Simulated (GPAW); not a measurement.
Records of electronic-structure calculations.

**How the form of the self-energy moves the gap of SnO (Romarchite)**

The structure is tetragonal, space group P4/nmm (No. 129). Conventional cell: a = 3.799 Å, b = 3.799 Å, c = 4.841 Å, α = 90.00°, β = 90.00°, γ = 90.00°. Nearest to Sn lie 4 O at 2.22 Å. O has 4 Sn at 2.22 Å nearest. Farther neighbours and most contacts between anions are not listed.

```xyz
4
Lattice="3.7986 0.0000 0.0000 0.0000 3.7986 0.0000 0.0000 0.0000 4.8408" Properties=species:S:1:pos:R:3 pbc="T T T"
Sn    1.8993    0.0000    1.1468
Sn    0.0000    1.8993    3.6940
O     0.0000    0.0000    0.0000
O     1.8993    1.8993    0.0000
```

| Quantity | Value |
| --- | --- |
| method | DFT, LDA, plane waves, PAW (and 1 further level or step) |
| program | GPAW 26.7.0 |
| settings of one run | cutoff 600 eV, GPAW PAW setups 1.2.1 data release, 4×4×4 k-mesh, nbands 231 |
| cost | 3 runs, 45 min in all on 4 MPI ranks of Intel Xeon Platinum 8259CL at 2.50GHz (Skylake/Cascade Lake), shared host (the runs of this entry) |
| notes | The cell and positions come from the Crystallography Open Database and are kept as given unless a step says otherwise. Limits: no spin-orbit coupling. Bands and cutoff are finite, so the gap is not at the basis limit. The miss can reach some tenths of an eV and take either sign; the mesh is an error of its own. The 4×4×4 mesh is coarse for this cell, which bears on the long-range parts of exchange and screening. |
| G0W0, Godby-Needs plasmon pole | 0.226 eV |
| G0W0 with rALDA vertex | 0.237 eV |
| known limits | not at the basis limit; no spin-orbit coupling; coarse k mesh |

G0W0 with rALDA vertex: +0.011 eV against G0W0, Godby-Needs plasmon pole, at other bands or cutoff, so not like for like. With the rALDA kernel as a vertex the gap is 0.15 eV (in the polarisability), 0.42 eV (in the self-energy) and 0.37 eV (in both), against 0.23 eV without.

[Paths, hosts, dates, memory and timing lines, banners, echoed tables and standing remarks are left out of the program output.]

[Logs are printed without paths, hosts, clocks, repeated set-up lines and the standing remarks that a program may print on its own settings, such as how far it seeks lower states.]

[Runs of the session that timed out or met a known fault of the program may be left out.]

[Hosts, paths, dates, database ids (printed as entryN), source tags and the programs' standing remarks are cut or masked in the printed files.]
